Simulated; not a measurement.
**Magnetic state of Mn3Si from several starts**

Wanted: the moments of Mn3Si and the energy of each order that was tried.

Calculated with an electronic-structure code; PBEsol; plane-wave spin-polarised DFT, collinear, PAW, self-consistent single point; PAW set soft_1.

**1. The structure**

It takes space group Fm-3m (No. 225, cubic). The conventional cell has a = 5.722 Å, b = 5.722 Å, c = 5.722 Å, α = 90.00°, β = 90.00°, γ = 90.00°. Nearest to Mn lie 8 Mn at 2.48 Å and 6 Si at 2.86 Å. Nearest to Mn lie 4 Mn at 2.48 Å and 4 Si at 2.48 Å. Nearest to Si lie 14 Mn at 2.48 to 2.86 Å. Farther neighbours are not listed.

**2. Run 1 (ferro +++)**

A self-consistent run from these starting moments shows which magnetic state they lead to.

All moments start parallel, the simplest order.

input.yaml

```yaml
crystal:
  lattice:
    - [0.0, 2.861, 2.861]
    - [2.861, 0.0, 2.861]
    - [2.861, 2.861, 0.0]
  atoms:
    - { symbol: Mn, position: [0.5, 0.5, 0.5], spin: 3.5 }
    - { symbol: Mn, position: [0.25, 0.25, 0.25], spin: 3.5 }
    - { symbol: Mn, position: [0.75, 0.75, 0.75], spin: 3.5 }
    - { symbol: Si, position: [0.0, 0.0, 0.0] }
magnetization:
  spin_polarized: true
kpoints:
  mp_grid: { grid: [12, 12, 12] }
hamiltonian:
  xc: pbesol
  pseudopotentials: { kind: paw, paw: { folder: soft_1 }, xc_functional: pbe }
scf:
  occupations: { method: fermi_dirac, width: 0.1 }
  lower_state_search: "off"
checkpoint:
  write: ground.run
  compress: false
  write_wavefunctions: false
  write_every: 100000
```

Run with:

```console
> dft run input.yaml --threads 4 --pin off --max-ram 8192MiB --backend cpu --events-out ev --progress --plain --runs-dir out
```

Numbers of over 12 decimals in the logs are rounded to 6 here.

Log:

```text
Engine: dft, aarch64-unknown-linux-gnu
Pseudopotentials: kind: paw
Pseudopotential: Mn, paw, valence charge 15, recommended cutoff 420 eV (normal), soft_1/Mn.paw
Pseudopotential: Si, paw, valence charge 4, recommended cutoff 420 eV (normal), soft_1/Si.paw
Functional definition: PBEsol
  exchange = pbesol_x
  correlation = pbesol_c
Crystal: 4 atoms, lattice volume = 46.836 Å³
Basis set: ecut = 420 eV, 941 PW (Γ)
Bands: 36, of which v1, the nominal top of the filled ones, is band 25 counted from 1 (24 counted from 0)
Symmetry: 48 space group operations
Space group: Fm-3m (ITA 225), of the structure as read, at distance tolerance 3.6e-5 Å
Magnetic group: BNS 225.116 (UNI 1618), of the structure as read, at distance tolerance 3.6e-5 Å
k-points: 72 of 1728
Non-local potential: Mn, projectors of the file, l = 0: 3, l = 1: 2, l = 2: 3, l = 3: 1
Non-local potential: Si, projectors of the file, l = 0: 2, l = 1: 2, l = 2: 1
PAW form: soft (Blöchl's): semilocal exchange-correlation on the pseudo side does not see the compensation charge
PAW frozen core: Mn, regenerated for the run's functional, and the local potential with it (the file was generated under x = pbe(κ = 0.804, μ = 0.219515), c = pbe(β = 0.066725))
PAW frozen core: Si, regenerated for the run's functional, and the local potential with it (the file was generated under x = pbe(κ = 0.804, μ = 0.219515), c = pbe(β = 0.066725))
PAW one-centre angular grid: Mn, 590 points (default); XC on 64 Gauss nodes
PAW one-centre angular grid: Si, 110 points (default); XC on 64 Gauss nodes
Initial density: superposition of atomic densities (chi_scale 0.1, normalization cell)
Starting moments: Σ|m| = 10.5 μB on 3 of 4 sites
Initial wavefunctions: pseudopotential atomic-orbital guess
Functional: x = pbesol(κ = 0.804, μ = 0.123457), c = pbesol(β = 0.046)
SCF iter   1: F=—  HF=-12227.499675 eV  |F-HF|=—  |Δ(HF+E_count)|=         —  Δρ=8.05e-2 (↑8.05e-2 ↓7.42e-2)  dr2=2.02e0  dr2_m=2.21e0  M=7.395 μB ∫|m|=7.660 μB  β_m=0.30  ethr=3.10e-3  ⟨swp⟩=5.6  Hψ=19131  notcnv=0  defer=5
Mixer restart at iter 1: flushing history
preconditioner: auto → Kerker (q_TF=auto, 2.749 Å⁻¹)  [metal: Δε(μ)=0.004 eV  Ē_g=7.555 eV  σ=0.100 eV  W_gap=0.01  n_scr=14 (ndim 8)  ℏωp=27.1 eV  f_vac=0.000  D(μ)=3.73/eV (n_scr^D=50)]
spin=Collinear: Kerker preconditioning applied to the charge; magnetization (m = ρ↑ − ρ↓) channel mixes plain (no charge-response kernel on spin).
spin-set hold released at iteration 1 (the charge has settled, or the pull on large starting moments outlasts its swing): the magnetisation degrees of freedom join the quasi-Newton model from the next iteration; the mixer history was flushed
SCF iter   2: F=—  HF=-12227.825826 eV  |F-HF|=—  |Δ(HF+E_count)|=   3.26e-1  Δρ=8.00e-2 (↑8.00e-2 ↓7.04e-2)  dr2=2.40e0  dr2_m=1.88e0  M=6.821 μB ∫|m|=7.144 μB  β_m=0.47  ethr=3.10e-3  ⟨swp⟩=2.0  Hψ=7477  notcnv=1  defer=296
SCF iter   3: F=—  HF=-12228.438933 eV  |F-HF|=—  |Δ(HF+E_count)|=   6.13e-1  Δρ=7.32e-2 (↑7.32e-2 ↓7.30e-2)  dr2=7.41e0  dr2_m=7.44e-1  M=6.771 μB ∫|m|=7.011 μB  β_m=0.13  ethr=3.10e-3  ⟨swp⟩=2.3  Hψ=8769  notcnv=0  defer=296
SCF iter   4: F=—  HF=-12228.175407 eV  |F-HF|=—  |Δ(HF+E_count)|=   2.64e-1  Δρ=4.41e-2 (↑4.41e-2 ↓4.34e-2)  dr2=1.15e-1  dr2_m=8.03e-1  M=5.998 μB ∫|m|=6.322 μB  β_m=0.21  ethr=3.10e-3  ⟨swp⟩=2.0  Hψ=7694  notcnv=0  defer=212
SCF iter   5: F=—  HF=-12228.516192 eV  |F-HF|=—  |Δ(HF+E_count)|=   3.41e-1  Δρ=4.24e-2 (↑3.68e-2 ↓4.24e-2)  dr2=2.28e-1  dr2_m=6.20e-1  M=4.423 μB ∫|m|=4.816 μB  β_m=0.36  ethr=2.36e-4  ⟨swp⟩=2.0  Hψ=9235  notcnv=0  defer=206
SCF iter   6: F=—  HF=-12228.597230 eV  |F-HF|=—  |Δ(HF+E_count)|=   8.10e-2  Δρ=4.87e-2 (↑4.06e-2 ↓4.87e-2)  dr2=8.95e-1  dr2_m=6.67e-1  M=3.920 μB ∫|m|=4.354 μB  β_m=0.42  ethr=2.36e-4  ⟨swp⟩=2.1  Hψ=7247  notcnv=0  defer=184
SCF iter   7: F=—  HF=-12228.588404 eV  |F-HF|=—  |Δ(HF+E_count)|=   8.83e-3  Δρ=5.09e-2 (↑4.46e-2 ↓5.09e-2)  dr2=1.15e0  dr2_m=7.35e-1  M=4.039 μB ∫|m|=4.467 μB  β_m=0.59  ethr=2.36e-4  ⟨swp⟩=1.5  Hψ=5396  notcnv=0  defer=184
SCF iter   8: F=—  HF=-12228.554610 eV  |F-HF|=—  |Δ(HF+E_count)|=   3.38e-2  Δρ=5.39e-2 (↑5.05e-2 ↓5.39e-2)  dr2=1.59e0  dr2_m=8.37e-1  M=4.275 μB ∫|m|=4.701 μB  β_m=0.79  ethr=2.36e-4  ⟨swp⟩=1.4  Hψ=5300  notcnv=0  defer=184
SCF iter   9: F=—  HF=-12228.535789 eV  |F-HF|=—  |Δ(HF+E_count)|=   1.88e-2  Δρ=5.42e-2 (↑5.36e-2 ↓5.42e-2)  dr2=1.76e0  dr2_m=8.77e-1  M=4.394 μB ∫|m|=4.807 μB  β_m=0.32  ethr=2.36e-4  ⟨swp⟩=1.0  Hψ=5111  notcnv=0  defer=184
[...]
SCF iter  20: F=—  HF=-12229.114188 eV  |F-HF|=—  |Δ(HF+E_count)|=   7.35e-2  Δρ=1.29e-2 (↑1.29e-2 ↓6.60e-3)  dr2=5.27e-2  dr2_m=3.05e-2  M=1.111 μB ∫|m|=4.107 μB  β_m=0.44  ethr=1.60e-5  ⟨swp⟩=2.4  Hψ=11192  notcnv=0  defer=180
SCF iter  21: F=—  HF=-12229.103363 eV  |F-HF|=—  |Δ(HF+E_count)|=   1.08e-2  Δρ=8.39e-3 (↑8.07e-3 ↓8.39e-3)  dr2=1.59e-2  dr2_m=2.54e-2  M=1.177 μB ∫|m|=3.846 μB  β_m=0.42  ethr=1.60e-5  ⟨swp⟩=2.2  Hψ=9135  notcnv=0  defer=179
SCF iter  22: F=—  HF=-12229.113628 eV  |F-HF|=—  |Δ(HF+E_count)|=   1.03e-2  Δρ=4.10e-3 (↑2.98e-3 ↓4.10e-3)  dr2=1.95e-3  dr2_m=5.06e-3  M=1.028 μB ∫|m|=4.468 μB  β_m=0.62  ethr=1.60e-5  ⟨swp⟩=2.0  Hψ=8286  notcnv=0  defer=179
SCF iter  23: F=—  HF=-12229.115323 eV  |F-HF|=—  |Δ(HF+E_count)|=   1.69e-3  Δρ=1.10e-3 (↑1.10e-3 ↓9.52e-4)  dr2=1.35e-4  dr2_m=4.22e-4  M=1.040 μB ∫|m|=4.364 μB  β_m=0.63  ethr=3.98e-6  ⟨swp⟩=2.1  Hψ=6625  notcnv=0  defer=179
SCF iter  24: F=—  HF=-12229.115415 eV  |F-HF|=—  |Δ(HF+E_count)|=   9.28e-5  Δρ=7.31e-4 (↑6.29e-4 ↓7.31e-4)  dr2=1.07e-4  dr2_m=1.78e-4  M=1.053 μB ∫|m|=4.292 μB  β_m=0.55  ethr=2.75e-7  ⟨swp⟩=2.0  Hψ=7366  notcnv=0  defer=179
SCF iter  25: F=—  HF=-12229.115481 eV  |F-HF|=—  |Δ(HF+E_count)|=   6.55e-5  Δρ=8.33e-5 (↑8.33e-5 ↓4.49e-5)  dr2=4.11e-6  dr2_m=1.14e-6  M=1.048 μB ∫|m|=4.320 μB  β_m=0.73  ethr=2.18e-7  ⟨swp⟩=2.0  Hψ=6321  notcnv=0  defer=179
SCF iter  26: F=—  HF=-12229.115477 eV  |F-HF|=—  |Δ(HF+E_count)|=   4.11e-6  Δρ=3.76e-5 (↑3.76e-5 ↓2.91e-5)  dr2=2.34e-7  dr2_m=4.35e-7  M=1.048 μB ∫|m|=4.320 μB  β_m=0.87  ethr=8.39e-9  ⟨swp⟩=1.0  Hψ=5043  notcnv=0  defer=179
iter 27 met the thresholds in force, and the SCF goes on: an eigenvalue changes by 0.51 meV, over its tolerance of 0.50 meV (output.eigenvalues, Limitations)
SCF iter  27: F=-12229.115477 eV  HF=-12229.115477 eV  |F-HF|=2.02e-8  |Δ(HF+E_count)|=   1.21e-7  Δρ=7.27e-6 (↑2.48e-6 ↓7.27e-6)  dr2=2.34e-8  dr2_m=6.20e-9  M=1.047 μB ∫|m|=4.321 μB  β_m=0.86  ethr=2.04e-10  ⟨swp⟩=1.0  Hψ=12600  notcnv=0
SCF iter  28: F=-12229.115477 eV  HF=-12229.115477 eV  |F-HF|=9.72e-9  |Δ(HF+E_count)|=  7.46e-10  Δρ=3.08e-6 (↑3.08e-6 ↓1.47e-6)  dr2=1.09e-8  dr2_m=3.64e-10  M=1.047 μB ∫|m|=4.321 μB  ethr=4.77e-11  ⟨swp⟩=1.0  Hψ=11437  notcnv=0
WARN: the starting moments were not kept: 2 of 3 ended reversed and 1 kept their direction, counting a site from 0.1 of the cell's largest site moment. The largest reversed, site 1 (counted from 0, in the order of the report's site_moments_mub), started with +3.5 μB and closes at -7.7e-1 μB in its sphere. The net magnetisation is 1.0e0 μB in size, at most 0.1 of the 10.5 μB that the starting moments add up to as vect [...]
SCF 1 converged in 28 iterations: F = -12229.115477 eV  dr2 = 1.09e-8
  greatest PAW one-centre occupation: 1.000 electrons in one spin orbital (limit 2), on the Mn atom at site 0 (counted from 0), in its partial waves of l = 0
SCF converged after 28 iterations
an eigenvalue changed by more than its tolerance at an iteration that met the thresholds in force, so the SCF went on 1 time: the last check found none over its tolerance
Magnetization: 1.0475 μB (25.0237 up, 23.9763 down)
Absolute magnetization: 4.3213 μB (∫|ρ↑−ρ↓|, with the PAW one-centre terms)
Spin contamination: 1.2789 ħ² per cell (⟨S²⟩ above its minimum at these occupations)
Per-site moments (μB) at R_I (Å): [(2.500636, 1.022051), (-0.767645, 1.022051), (-0.767645, 1.022051), (0.036685, 1.022051)]
Free energy (F): -12229.115477 eV
Harris-Foulkes:  -12229.115477 eV  (|F-HF|=9.72e-9)
Internal energy: -12229.011499 eV  (E = F + TS)
E sigma→0 (E₀):  -12229.063488 eV
Entropy (-TS):   -0.103978 eV (-25.995 meV/atom)
Fermi energy:    17.002092 eV
--- Per-component energies (eV) ---
  E_band       = -570.442511
  E_kinetic    = 1005.309862
  E_local      = -6419.858454  (includes V_loc(G=0)·N_el)
  E_nonlocal   = 1393.228753
  E_hartree    = 2483.077289
  E_xc         = -386.129292
  E_vxc        = -472.058091  (∫ρ·V_xc dr)
  E_paw        = -4386.913057  (= ΣΔE_a)
  E_vpaw       = -1043.219491  (= ΣTr[D̂ρ^β])
  E_aug_tail   = 0.000319  (compensation charges beyond the density's cutoff)
  E_ewald      = -5918.267432
  E_core_change = 0.540512  (= ΣΔE_core)
  E_smearing   = -0.103978  (= −TS)
  E_closure    = 0.000000  (closes the sum)
  Σ components = -12229.115477   (vs F -12229.115477, Δ=0.00e0)
```

Elapsed: 6.7 s, on 4 threads of Arm Neoverse V2, shared host; peak memory 0.44 GiB.

The column dr2 measures how far the density is from self-consistency, as an energy; F and HF (Harris–Foulkes) agree once it is small.

Site moment by atom:

```csv
atom,site moment (μB)
Mn1,2.50
Mn2,-0.77
Mn3,-0.77
Si4,0.04
```

The run ends ferrimagnetic, with moments up to 2.50 μB; some typed moments turned over.

**3. Run 2 (ferri +−−)**

Opposed moments come next; the k mesh has the same density, so that energies compare.

input.yaml, the sections that differ from step 2:

```yaml
crystal:
  lattice:
    - [0.0, 2.861, 2.861]
    - [2.861, 0.0, 2.861]
    - [2.861, 2.861, 0.0]
  atoms:
    - { symbol: Mn, position: [0.5, 0.5, 0.5], spin: 3.5 }
    - { symbol: Mn, position: [0.25, 0.25, 0.25], spin: -3.5 }
    - { symbol: Mn, position: [0.75, 0.75, 0.75], spin: -3.5 }
    - { symbol: Si, position: [0.0, 0.0, 0.0] }
# magnetization, kpoints, hamiltonian, scf, checkpoint: as in step 2
```

Log:

```text
[...]
Crystal: 4 atoms, lattice volume = 46.836 Å³
Basis set: ecut = 420 eV, 941 PW (Γ)
Bands: 36, of which v1, the nominal top of the filled ones, is band 25 counted from 1 (24 counted from 0)
[... 1 set-up line left out ...]
[...]
k-points: 72 of 1728
[...]
Starting moments: Σ|m| = 10.5 μB on 3 of 4 sites
[...]
iter 1 solved again at ethr=2.10e-3 eV; its pass at ethr=3.10e-3 eV (dr2=1.03e0 eV) is discarded
[...]
SCF iter  14: F=-12229.115477 eV  HF=-12229.115477 eV  |F-HF|=5.36e-9  |Δ(HF+E_count)|=   1.21e-7  Δρ=2.74e-6 (↑2.28e-6 ↓2.74e-6)  dr2=8.70e-9  dr2_m=6.82e-10  M=1.047 μB ∫|m|=4.321 μB  ethr=2.04e-10  ⟨swp⟩=1.9  Hψ=11271  notcnv=0
SCF 1 converged in 14 iterations: F = -12229.115477 eV  dr2 = 8.70e-9
[...]
SCF converged after 14 iterations
Magnetization: 1.0475 μB (25.0237 up, 23.9763 down)
Absolute magnetization: 4.3212 μB (∫|ρ↑−ρ↓|, with the PAW one-centre terms)
[...]
Per-site moments (μB) at R_I (Å): [(2.500605, 1.022051), (-0.767630, 1.022051), (-0.767630, 1.022051), (0.036688, 1.022051)]
Free energy (F): -12229.115477 eV
[...]
Internal energy: -12229.011497 eV  (E = F + TS)
E sigma→0 (E₀):  -12229.063487 eV
Entropy (-TS):   -0.103980 eV (-25.995 meV/atom)
Fermi energy:    17.002086 eV
[...]
```

Elapsed: 3.4 s, on 4 threads; peak memory 0.45 GiB; 13 s of CPU time.

Site moment by atom:

```csv
atom,site moment (μB)
Mn1,2.50
Mn2,-0.77
Mn3,-0.77
Si4,0.04
```

The run ends ferrimagnetic, with moments up to 2.50 μB.

**4. Run 3 (antiferro q=(0,0,1/2) +−+−−+)**

Wavevectors q are in fractions of the reciprocal vectors of the first cell as typed.

The cell is doubled to 8 atoms to hold this order.

input.yaml, the sections that differ from step 3:

```yaml
crystal:
  lattice:
    - [0.0, 2.861, 2.861]
    - [2.861, 0.0, 2.861]
    - [5.722, 5.722, 0.0]
  atoms:
    - { symbol: Mn, position: [0.5, 0.5, 0.25], spin: 3.5 }
    - { symbol: Mn, position: [0.5, 0.5, 0.75], spin: -3.5 }
    - { symbol: Mn, position: [0.25, 0.25, 0.125], spin: 3.5 }
    - { symbol: Mn, position: [0.25, 0.25, 0.625], spin: -3.5 }
    - { symbol: Mn, position: [0.75, 0.75, 0.375], spin: -3.5 }
    - { symbol: Mn, position: [0.75, 0.75, 0.875], spin: 3.5 }
    - { symbol: Si, position: [0.0, 0.0, 0.0] }
    - { symbol: Si, position: [0.0, 0.0, 0.5] }
kpoints:
  mp_grid: { grid: [12, 12, 6] }
# magnetization, hamiltonian, scf, checkpoint: as in step 3
```

Log:

```text
[...]
Crystal: 8 atoms, lattice volume = 93.673 Å³
Basis set: ecut = 420 eV, 1853 PW (Γ)
Bands: 72, of which v1, the nominal top of the filled ones, is band 49 counted from 1 (48 counted from 0)
Symmetry: 6 space group operations
[...]
k-points: 98 of 864 (time reversal used)
[...]
Starting moments: Σ|m| = 21 μB on 6 of 8 sites
[...]
Per-site moments (μB) at R_I (Å): [(2.245637, 1.022051), (-2.245637, 1.022051), (-0.488628, 1.022051), (0.488628, 1.022051), (-0.488532, 1.022051), (0.488532, 1.022051), (-7.897123050380558e-7, 1.022051), (7.897123050371907e-7, 1.022051)]
Free energy (F): -24458.199797 eV
[...]
Internal energy: -24457.946683 eV  (E = F + TS)
E sigma→0 (E₀):  -24458.073240 eV
Entropy (-TS):   -0.253114 eV (-31.639 meV/atom)
Fermi energy:    16.876385 eV
[...]
[key lines of the parts left out:]
SCF converged after 23 iterations
Magnetization: 0.0000 μB (49.0000 up, 49.0000 down)
```

Run time: 28 s. Hardware: 4 threads; peak memory 0.95 GiB; 1.8 min of CPU time.

Site moment by atom:

| atom | site moment (μB) |
| --- | --- |
| Mn1 | 2.25 |
| Mn2 | -2.25 |
| Mn3 | -0.49 |
| Mn4 | 0.49 |
| Mn5 | -0.49 |
| Mn6 | 0.49 |
| Si7 | 0.00 |
| Si8 | 0.00 |

The run ends antiferromagnetic, with moments up to 2.25 μB; some typed moments turned over, 3.89 meV an atom above the first run in free energy.

**5. Order 4, typed as antiferro q=(0,0,1/2) +−−+−+**

A self-consistent run from these starting moments shows which magnetic state they lead to.

The cell is doubled to 8 atoms to hold this order.

Changes to input.yaml since step 4:

```diff
@@ -8,4 +8,4 @@
     - { symbol: Mn, position: [0.5, 0.5, 0.75], spin: -3.5 }
-    - { symbol: Mn, position: [0.25, 0.25, 0.125], spin: 3.5 }
-    - { symbol: Mn, position: [0.25, 0.25, 0.625], spin: -3.5 }
+    - { symbol: Mn, position: [0.25, 0.25, 0.125], spin: -3.5 }
+    - { symbol: Mn, position: [0.25, 0.25, 0.625], spin: 3.5 }
     - { symbol: Mn, position: [0.75, 0.75, 0.375], spin: -3.5 }
```

Log:

```text
[...]
Crystal: 8 atoms, lattice volume = 93.673 Å³
Basis set: ecut = 420 eV, 1853 PW (Γ)
Bands: 72, of which v1, the nominal top of the filled ones, is band 49 counted from 1 (48 counted from 0)
Symmetry: 12 space group operations
[...]
k-points: 98 of 864
[...]
Starting moments: Σ|m| = 21 μB on 6 of 8 sites
[...]
Per-site moments (μB) at R_I (Å): [(2.245686, 1.022051), (-2.245686, 1.022051), (-0.488610, 1.022051), (0.488610, 1.022051), (-0.488610, 1.022051), (0.488610, 1.022051), (-4.140281196722622e-17, 1.022051), (4.054050995482112e-17, 1.022051)]
Free energy (F): -24458.199797 eV
[...]
Internal energy: -24457.946687 eV  (E = F + TS)
E sigma→0 (E₀):  -24458.073242 eV
Entropy (-TS):   -0.253110 eV (-31.639 meV/atom)
Fermi energy:    16.876398 eV
[...]
[key lines of the parts left out:]
SCF converged after 16 iterations
Magnetization: 0.0000 μB (49.0000 up, 49.0000 down)
```

Wall time 12 s (4 threads); peak memory 1 GiB; 46 s of CPU time.

The run ends antiferromagnetic, with moments up to 2.25 μB, 3.89 meV an atom above the first run in free energy.

**6. Order 5, typed as antiferro q=(0,0,1/2) +−+−+−**

This order needs a doubled cell of 8 atoms.

input.yaml, the sections that differ from step 5:

```yaml
crystal:
  lattice:
    - [0.0, 2.861, 2.861]
    - [2.861, 0.0, 2.861]
    - [5.722, 5.722, 0.0]
  atoms:
    - { symbol: Mn, position: [0.5, 0.5, 0.25], spin: 3.5 }
    - { symbol: Mn, position: [0.5, 0.5, 0.75], spin: -3.5 }
    - { symbol: Mn, position: [0.25, 0.25, 0.125], spin: 3.5 }
    - { symbol: Mn, position: [0.25, 0.25, 0.625], spin: -3.5 }
    - { symbol: Mn, position: [0.75, 0.75, 0.375], spin: 3.5 }
    - { symbol: Mn, position: [0.75, 0.75, 0.875], spin: -3.5 }
    - { symbol: Si, position: [0.0, 0.0, 0.0] }
    - { symbol: Si, position: [0.0, 0.0, 0.5] }
# magnetization, kpoints, hamiltonian, scf, checkpoint: as in step 5
```

Log:

```text
[...]
Crystal: 8 atoms, lattice volume = 93.673 Å³
Basis set: ecut = 420 eV, 1853 PW (Γ)
Bands: 72, of which v1, the nominal top of the filled ones, is band 49 counted from 1 (48 counted from 0)
[... 1 set-up line left out ...]
[...]
k-points: 98 of 864
[...]
Starting moments: Σ|m| = 21 μB on 6 of 8 sites
[...]
Per-site moments (μB) at R_I (Å): [(2.245659, 1.022051), (-2.245659, 1.022051), (-0.488574, 1.022051), (0.488574, 1.022051), (-0.488574, 1.022051), (0.488574, 1.022051), (-3.090358608067219e-17, 1.022051), (3.0041235337339754e-17, 1.022051)]
Free energy (F): -24458.199797 eV
[...]
Internal energy: -24457.946683 eV  (E = F + TS)
E sigma→0 (E₀):  -24458.073240 eV
Entropy (-TS):   -0.253114 eV (-31.639 meV/atom)
Fermi energy:    16.876399 eV
[...]
[key lines of the parts left out:]
SCF converged after 19 iterations
Magnetization: 0.0000 μB (49.0000 up, 49.0000 down)
```

Wall time 16 s (4 threads); peak memory 1 GiB; 62 s of CPU time.

The run ends antiferromagnetic, with moments up to 2.25 μB; some typed moments turned over, 3.89 meV an atom above the first run in free energy.

**7. The states side by side**

Lowest of the starts tried; no proof of the ground state; «order kept» is no where a typed moment turned over or fell under 0.15 μB. Ranking, by row:

```csv
typed order,final state,order kept,energy over the lowest (meV an atom),energy (meV a magnetic atom),largest moment (μB),net moment (μB a cell),atoms
ferri +--,ferrimagnetic,yes,0,0,2.501,1.047,4
ferro +++,ferrimagnetic,no,0,0,2.501,1.047,4
"antiferro q=(0,0,1/2) +-+-+-",antiferromagnetic,no,3.895,5.193,2.246,0,8
"antiferro q=(0,0,1/2) +--+-+",antiferromagnetic,yes,3.895,5.193,2.246,0,8
"antiferro q=(0,0,1/2) +-+--+",antiferromagnetic,no,3.895,5.193,2.246,0,8
```

**8. What came out**

| Item | Value |
| --- | --- |
| lowest state found | ferrimagnetic (typed ferri +−−) |
| largest site moment in that state | 2.50 μB |
| net moment a cell in that state | 1.05 μB |
| next state | antiferromagnetic, 5.19 meV a magnetic atom higher |

**Reading.** Of the runs that finished, the ferrimagnetic state from the start «ferri +−−» lies lowest, with moments up to 2.50 μB, 5.2 meV a magnetic atom below the next, an antiferromagnetic state. 3 of 5 starts lost or turned typed moments, so their energies belong to the state reached, not the one typed. A coupling run on the lowest state with moments reads a negative rotation (-78 meV a cell at q = (0.00, 0.00, -0.50) of its cell, a point of a coarse mesh), so another order, collinear or not, may lie lower; for orders in the ranking the self-consistent energies outweigh this reading. These are free energies at a smearing of 0.1 eV.

**Limits.** Only free energies at a smearing of 0.1 eV are compared; with states at the Fermi level the differences shift at zero width. Only the starts of this study were tried, which is no proof of the ground state: further patterns and wavevectors are not in the ranking. The cell is a database entry; whether it is the phase that this substance takes at low temperature was not checked, so the results belong to this structure alone. The program's own search for lower states was off in the run that this rests on.

[Logs and program files are shortened in this print: banners, set-up blocks, solver, clock and traceback lines can be left out without a mark of their own.]

[Logs are printed without paths, hosts, clocks, repeated set-up lines and the standing remarks that a program may print on its own settings, such as how far it seeks lower states.]

[Hosts, paths, dates, database ids (printed as entryN), source tags and the programs' standing remarks are cut or masked in the printed files.]

[Where a cell is said to come from a database of computed structures, the database is the Materials Project.]
